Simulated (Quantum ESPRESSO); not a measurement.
Entries from a set of simulations; values are calculated unless marked as measured.

```xyz
2
Lattice="-3.024 0.000 3.024 0.000 3.024 3.024 -3.024 3.024 0.000" Properties=species:S:1:pos:R:3 pbc="T T T" subject="GaSb (F-43m): modes at Γ and the response to a field" method="DFT LDA, scalar-relativistic, plane waves, GBRV ultrasoft pseudopotentials" program="Quantum ESPRESSO 7.5" settings_of_one_run="cutoff 50 Ry, 8×8×8 k-mesh, fixed occupations, response threshold 1.00e-18, field response on, q point (0, 0, 0)" notes="The database entry behind the starting cell differs from later determinations by our own check (about 0.4 % long). These are harmonic frequencies at zero temperature: anharmonic shifts and linewidths and thermal expansion are left out. Spin-orbit coupling is left out, which can matter for the heavy elements here." space_group_after_relaxation="F-43m" volume_per_atom="27.6 Å³" gap_on_the_k_mesh="0.464 eV" highest_optical_zone_centre_mode_no_lo_to_term="226.7 cm⁻¹" highest_mode_moved_by_the_lo_to_term="233.1 cm⁻¹" mean_high_frequency_dielectric_constant="19.1" largest_born_charge_in_size_third_of_the_trace="1.68 e" mean_static_dielectric_constant="20.1" imaginary_optical_modes_at_the_zone_centre_no_q_mesh_in_this_session="none"
Ga    0.000    0.000    0.000
Sb   -1.512    1.512    1.512
```

Wall times in the study that this comes from, which may hold more runs than are used here (LDA, GaSb, 2 atoms), on shared hosts:

| program | run | k-mesh | cutoff | hardware | runs | wall time |
| --- | --- | --- | --- | --- | --- | --- |
| Quantum ESPRESSO's pw.x | SCF | 6×6×6 | 50 Ry | 4 MPI ranks of Arm Neoverse V2 | 1 | 9.3 s |
| Quantum ESPRESSO's pw.x | cell relaxation | 10×10×10 | 60 Ry | 4 MPI ranks of Arm Neoverse V2 | 1 | 4 min |
| Quantum ESPRESSO's pw.x | SCF | 8×8×8 | 50 Ry | 4 MPI ranks of Arm Neoverse V2 | 6 | 25 to 54 s each |
| Quantum ESPRESSO's ph.x | phonons by linear response | 8×8×8 | 50 Ry | 4 MPI ranks of Arm Neoverse V2 | 6 | 8.7 to 13 min each |
| Quantum ESPRESSO's dynmat.x | zone-centre modes, IR and Raman | 8×8×8 | 50 Ry | 1 thread of Arm Neoverse V2 | 3 | 0.47 s each |
| Quantum ESPRESSO's dynmat.x | zone-centre modes, IR and Raman (altered settings) | 8×8×8 | 50 Ry | 1 thread of Arm Neoverse V2 | 1 | 0.47 s |

Each time is that of one step. Some steps read the files of earlier runs, which need not all be listed here.

[Host names and launcher messages were left out of these logs when they were recorded.]

[Logs are printed without paths, hosts, clocks, repeated set-up lines and the standing remarks that a program may print on its own settings, such as how far it seeks lower states.]

[Hosts, paths, dates, database ids (printed as entryN), source tags and the programs' standing remarks are cut or masked in the printed files.]
